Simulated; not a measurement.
## TiO2 (Pbcn): Ti_i (6-fold void), q = +1

Wanted: the geometry of Ti_i (6-fold void) at charge +1 in TiO2 (Pbcn), and the states that it brings. We take a cell of 96 host atoms with 1 Ti put in.

Method: plane-wave PAW DFT, r2SCAN; relaxation and single points of a defect supercell at fixed charge in a uniform background.

**1. Starting point**

The cell holds 97 atoms: 33 Ti and 64 O. Cell: a = 9.092 Å, b = 11.028 Å, c = 9.789 Å, α = 90.0°, β = 90.0°, γ = 90.0°. It derives from TiO2 (space group Pbcn). Nearest the centre at fractional (0.000, 0.309, 0.375): Ti97 at 0.00 Å, O57 at 1.97 Å, O12 at 1.97 Å, O55 at 1.97 Å, O6 at 1.97 Å, O65 at 2.04 Å, O8 at 2.04 Å, Ti1 at 2.30 Å. The cell carries charge +1.

Known beforehand: the electronic dielectric constant, (8.12, 6.56, 7.66), and the static one, (96.87, 32.60, 88.34), computed on the host (DFPT, PBEsol, on the r2SCAN cell), and a cell off the functional's own equilibrium shifts the ionic part.

The cell's shortest repeat is 9.1 Å.

The run is spin-polarised, with the moment locked to 1 μB.

**2. Geometry, r2SCAN**

Random displacements of about 0.05 Å break the site symmetry at the start, so that the relaxation can reach a distorted minimum if there is one. Forces are taken at one point at (¼, ¼, ¼). The cell holds 1 electron fewer than the neutral one, with a uniform background that keeps it neutral on the whole. The electron count is odd, so at least one spin is unpaired; this run locks the moment at 1 μB.

Contents of qp1_M1.relax/input.yaml:

```yaml
crystal:
  lattice:
    - [4.54609151, 0.0, 0.0]
    - [0.0, 5.51384227, 0.0]
    - [0.0, 0.0, 4.89463554]
  atoms:
    - { symbol: Ti, position: [0.5, 0.67581718, 0.75] }
    - { symbol: Ti, position: [0.0, 0.82418282, 0.25] }
    - { symbol: Ti, position: [0.5, 0.32418282, 0.25] }
    - { symbol: Ti, position: [0.0, 0.17581718, 0.75] }
    - { symbol: O, position: [0.72887119, 0.61816223, 0.08083418] }
    - { symbol: O, position: [0.22887119, 0.88183777, 0.91916582] }
    - { symbol: O, position: [0.77112881, 0.88183777, 0.58083418] }
    - { symbol: O, position: [0.27112881, 0.61816223, 0.41916582] }
    - { symbol: O, position: [0.72887119, 0.38183777, 0.58083418] }
    - { symbol: O, position: [0.22887119, 0.11816223, 0.41916582] }
    - { symbol: O, position: [0.77112881, 0.11816223, 0.08083418] }
    - { symbol: O, position: [0.27112881, 0.38183777, 0.91916582] }
  supercell: [2, 2, 2]
  defects: [{ interstitial: { symbol: Ti, position: [0.0, 0.308589, 0.375] } }]
total_charge: 1
basis:
  ecutwfc: 500
  xc_grid: 2
hamiltonian:
  xc: r2scan
  pseudopotentials: { kind: paw, paw: { folder: soft_1 } }
kpoints:
  mp_grid: { grid: [1, 1, 1], shift: [0.25, 0.25, 0.25] }
magnetization:
  spin_polarized: true
  initial_magnetization: 1
  spin_locking: { lock_magnetization: hard }
scf:
  occupations: { method: fixed }
  max_iter: 100
output:
  forces: true
  charged_corrections: { epsilon: [8.12, 6.56, 7.66], static_epsilon: [96.87, 32.6, 88.34] }
relax:
  f_tol: 0.02
  max_steps: 80
  random_displacement: { amplitude: 0.05, seed: 7646 }
checkpoint:
  write: "../qp1_M1.relax.run"
  compress: false
  write_wavefunctions: true
  write_every: 100000
```

The run is started by

```
$ dft run input.yaml --threads 32 --pin off --max-ram 56524MiB --backend cuda --events-out ev --progress --plain --runs-dir out --max-vram 78GiB
```

Output:

```text
Warning: This run holds its total moment fixed (magnetization.spin_locking.lock_magnetization: hard) and mixes its density by anderson or broyden (scf.mixing.algorithm, typed or taken by auto). Slabs  [...]
Engine: dft, aarch64-unknown-linux-gnu
[...]
Pseudopotential: Ti, paw, valence charge 12, recommended cutoff 500 eV (meta_gga), soft_1/Ti.paw
Pseudopotential: O, paw, valence charge 6, recommended cutoff 500 eV (meta_gga), soft_1/O.paw
Functional definition: r2SCAN
[...]
Crystal: 97 atoms, lattice volume = 981.528 Å³
Basis set: ecut = 500 eV, 24899 PW (Γ), exchange–correlation on 144×162×144 points (8 copies of the dense FFT grid, shifted against one another)
Bands: 487, of which v1, the nominal top of the filled ones, is band 390 counted from 1 (389 counted from 0)
[...]
spin=Collinear: Resta preconditioning applied to the charge; magnetization (m = ρ↑ − ρ↓) channel mixes plain (no charge-response kernel on spin).
SCF iter   2: F=—  HF=-119192.760032 eV  |F-HF|=—  |Δ(HF+E_count)|=    9.95e0  Δρ=2.94e-2 (↑2.84e-2 ↓2.94e-2)  dr2=3.07e1  dr2_τ=1.01e0  dr2_m=2.33e-1  M=1.000 μB ∫|m|=1.322 μB  β_m=1.20  ethr=3.10e-3 [...]
[...]
SCF iter  13: F=-119194.570370 eV  HF=-119194.570367 eV  |F-HF|=2.91e-6  |Δ(HF+E_count)|=   1.35e-5  Δρ=1.95e-5 (↑1.94e-5 ↓1.95e-5)  dr2=7.68e-6  dr2_τ=2.05e-7  dr2_m=7.36e-8  M=1.000 μB ∫|m|=1.285 μB [...]
SCF 1 converged in 13 iterations: F = -119194.570370 eV  dr2 = 7.68e-6
[...]
relax step   1: F+E_penalty+E_count = -119194.57036966 eV  Δ(F+E_penalty+E_count) = +0.000e0 eV  max|allowed force component| = 6.730e0 eV/Å  Δτ_max = 0.0000 Å  (13 SCF iters, dr2 threshold 1.00e-5 eV [...]
[...]
relax step   8: F+E_penalty+E_count = -119199.18122447 eV  Δ(F+E_penalty+E_count) = -4.416e-4 eV  max|allowed force component| = 1.293e-2 eV/Å  Δτ_max = 0.0053 Å  (9 SCF iters, accepted)
[...]
SCF converged after 2 iterations
[...]
```

The job ended after 14 s (1 × NVIDIA GB200 with 32 threads of Arm Neoverse V2, shared host; peak memory 2.9 GiB).

The steps of the relaxation:

```tsv
step	energy less that of the first step (eV)	largest force component (eV/Å)
1	0.0000	6.7301
2	-3.6711	2.7200
3	-4.4973	0.5132
4	-4.5534	0.5545
5	-4.6017	0.1442
6	-4.6055	0.1094
7	-4.6104	0.0223
8	-4.6109	0.0129
```

The atoms that moved most (Å, from the sites as typed, ahead of the random displacement, the mean shift of all atoms taken out):

```tsv
atom	dx	dy	dz	length
Ti4	0.001	-0.279	0.000	0.279
Ti49	-0.255	-0.057	-0.036	0.263
Ti1	0.251	-0.053	0.034	0.259
Ti2	-0.020	0.094	-0.099	0.137
Ti14	0.019	0.094	0.097	0.137
O56	-0.068	-0.019	-0.057	0.091
Ti50	-0.035	0.046	-0.068	0.090
O17	0.069	-0.019	0.053	0.089
```

The largest force component ends at 0.0129 eV/Å, within the tolerance of 0.02 eV/Å. The energy fell by 4.61 eV, counted from the randomly displaced start.

Neighbours of Ti97 at the end:

```tsv
atom	distance (Å)
O12	1.960
O57	1.961
O55	1.983
O6	1.985
O65	1.994
O8	1.996
Ti49	2.545
Ti1	2.546
```

**3. Single point on the relaxed structure**

The relaxed structure is kept and the sampling changed to a 2×2×2 shifted mesh. This run also reports how far each state near the gap is spread, and the spin density at the nuclei.

The sampling is now a 2×2×2 shifted mesh.

Contents of qp1_M1.point/input.yaml:

```yaml
crystal:
  checkpoint: "../qp1_M1.relax.run"
  host: checkpoint
total_charge: 1
basis:
  ecutwfc: 500
  xc_grid: 2
hamiltonian:
  xc: r2scan
  pseudopotentials: { kind: paw, paw: { folder: soft_1 } }
kpoints:
  mp_grid: { grid: [2, 2, 2], shift: [0.5, 0.5, 0.5] }
magnetization:
  spin_polarized: true
  initial_magnetization: 1
  spin_locking: { lock_magnetization: hard }
scf:
  occupations: { method: fermi_dirac, width: 0.01 }
  max_iter: 100
output:
  forces: true
  eigenvalues: true
  charged_corrections:
    epsilon: [8.12, 6.56, 7.66]
    static_epsilon: [96.87, 32.6, 88.34]
    defect_position: [0.0, 0.308589, 0.375]
  eigenstates: { localisation: true }
  populations: true
  efg: {}
checkpoint:
  read: "../qp1_M1.relax.run"
  write: "../qp1_M1.point.run"
  compress: false
  write_wavefunctions: false
  write_every: 100000
```

Output:

```text
[...]
crystal.checkpoint: the structure is that of <dir>, a `relax` run, at its step 8: its result, under r2scan at a charge of 1 e; 97 atoms read, 0 with a starting moment; crystal.structure_sha256 for thi [...]
[...]
Crystal: 97 atoms, lattice volume = 981.528 Å³
Basis set: ecut = 500 eV, 24899 PW (Γ), exchange–correlation on 144×162×144 points (8 copies of the dense FFT grid, shifted against one another)
[...]
SCF iter   1: F=—  HF=-119199.187938 eV  |F-HF|=—  |Δ(HF+E_count)|=         —  Δρ=2.28e-4 (↑2.28e-4 ↓1.57e-4)  dr2=1.62e-3  dr2_τ=1.59e-5  dr2_m=7.44e-5  M=1.000 μB ∫|m|=1.328 μB  β_m=1.20  ethr=3.48e [...]
[...]
SCF 1 converged in 11 iterations: F = -119199.194986 eV  dr2 = 2.70e-9
[...]
SCF converged after 11 iterations
[...]
--- Löwdin populations: 97 sites ---
[...]
spilling = 0.003203 (of n_electrons = 779.000000)
[...]
```

The job ended after 13 s (1 × NVIDIA GB200 with 32 threads; peak memory 3.7 GiB; 3.1 min of CPU time).

Under r2SCAN at a 2×2×2 shifted mesh the largest force component on this structure is 0.04 eV/Å.

States next to the filling edge at the first k-point, on the run's own zero (eigenstates.tsv). The participation number counts the atoms that a state is spread over, of 97; bands count from 0.

```tsv
spin	band	energy (eV)	occupation	participation	largest share on	share
down	383	8.588	1.00	45.4	O24	0.06
down	384	8.608	1.00	42.6	O53	0.05
down	385	8.632	1.00	44.2	O78	0.05
down	386	8.650	1.00	41.0	O43	0.05
down	387	8.718	1.00	56.0	O21	0.03
down	388	11.495	1.00	11.3	Ti97	0.22
down	389	12.049	0.00	34.4	Ti25	0.06
down	390	12.060	0.00	29.8	Ti88	0.06
down	391	12.100	0.00	37.1	Ti50	0.05
down	392	12.109	0.00	39.5	Ti85	0.06
down	393	12.139	0.00	34.4	Ti40	0.05
up	384	8.608	1.00	42.8	O53	0.06
up	385	8.632	1.00	44.8	O78	0.05
up	386	8.650	1.00	41.4	O43	0.05
up	387	8.718	1.00	56.0	O21	0.03
up	388	11.297	1.00	9.0	Ti97	0.22
up	389	11.713	1.00	12.2	Ti97	0.18
up	390	12.040	0.00	33.2	Ti25	0.07
up	391	12.041	0.00	33.5	Ti26	0.06
up	392	12.075	0.00	39.6	Ti75	0.05
up	393	12.110	0.00	39.3	Ti13	0.05
up	394	12.118	0.00	37.8	Ti87	0.05
```

Under r2SCAN at the first k-point of a 2×2×2 shifted mesh, the highest filled state is spin up, spread over 12 of 97 atoms, and the lowest empty one, 0.33 eV above it, is spin up, spread over 33 of 97 atoms.

The largest moments in the atoms' spheres: Ti4 0.30, Ti97 0.16, Ti14 0.07, Ti2 0.06, Ti15 0.02, Ti51 0.02 μB.

Contact couplings A = (2/3) μ0 ge μB gN μN ρs / (2S h), for each element's most abundant magnetic isotope:

```tsv
atom	isotope	distance from the centre (Å)	contact spin density (e/Å³)	A (MHz)
Ti4	47Ti	2.71	-0.390	14.6
Ti97	47Ti	0.04	-0.200	7.5
Ti14	47Ti	2.83	-0.114	4.3
Ti2	47Ti	2.83	-0.100	3.7
O10	17O	3.38	-0.0180	1.6
O71	17O	3.38	-0.0180	1.6
O65	17O	1.99	-0.0171	1.5
O8	17O	2.00	-0.0149	1.3
Ti25	47Ti	5.71	-0.0342	1.3
Ti73	47Ti	5.70	-0.0336	1.3
```

From the caveats of place-levels on the r2SCAN run of this state at a 2×2×2 shifted mesh, each cut to its opening words:

- charge +1 (1 μB): it parts from the run at its places by a charge that spreads by about 4.3 Å along one vector (1.9 Å or more is wide), by its potential at epsilon [8.12, 6.56, [...]
- charge +1 (1 μB): its displacements don't fall off away from the defect: farther atoms stand 0.017 Å off the host's places
- charge +1 (1 μB): flagged: stability check not made

**4. Summary of results**

```json
{
 "charge": "+1",
 "total moment": "1.00 μB, locked in the input",
 "energy gained in the first finished relaxation of this state as set up": "4.61 eV, from the start as set up",
 "largest displacement from the places given at the start": "0.28 Å",
 "neighbours of Ti97": "O 1.96, O 1.96, O 1.98, O 1.98, O 1.99, O 2.00 Å",
 "highest filled state at the first k-point": "spin up, spread over 12 of 97 atoms",
 "lowest empty state at the first k-point": "0.33 eV above it, spin up, spread over 33 of 97 atoms",
 "largest moment in an atom's sphere": "0.30 μB on Ti4"
}
```

In words: At charge +1 the cell relaxes by 4.61 eV from its start (a figure that depends in part on that start) in its first finished relaxation; after the last one (r2SCAN) atoms stand up to 0.28 Å from the places given at the start; at the first k-point the highest filled state is spread over 12 of 97 atoms and the lowest empty one lies 0.33 eV above it. place-levels (r2SCAN) holds charge +1 at 1 μB, and puts (+2/+1) at 2.93 eV and (+1/0) at 3.09 eV above the valence top, with a gap of 3.05 eV. The energy fell by 4.611 eV from the randomly displaced start; against the sites as typed, Ti4 ends farthest off, by 0.28 Å, once the mean shift is taken out. Against a neutral run at the same places, place-levels reads the difference in charge as wide (4.26 Å where it is widest against the cell, wide from 1.91 Å); the carrier so read can be that of either run. Limits: r2SCAN makes the gap too small and tends to spread out bound carriers.

[Logs are printed without paths, hosts, clocks, repeated set-up lines and the standing remarks that a program may print on its own settings, such as how far it seeks lower states.]

[Hosts, paths, dates, database ids (printed as entryN), source tags and the programs' standing remarks are cut or masked in the printed files.]

[A defect's name tells the site on which it was built; relaxed atoms can leave that site.]

[For some hosts the program warned that the k-mesh of the response run may be too coarse for force constants and the static dielectric constant; such warnings are not shown here.]
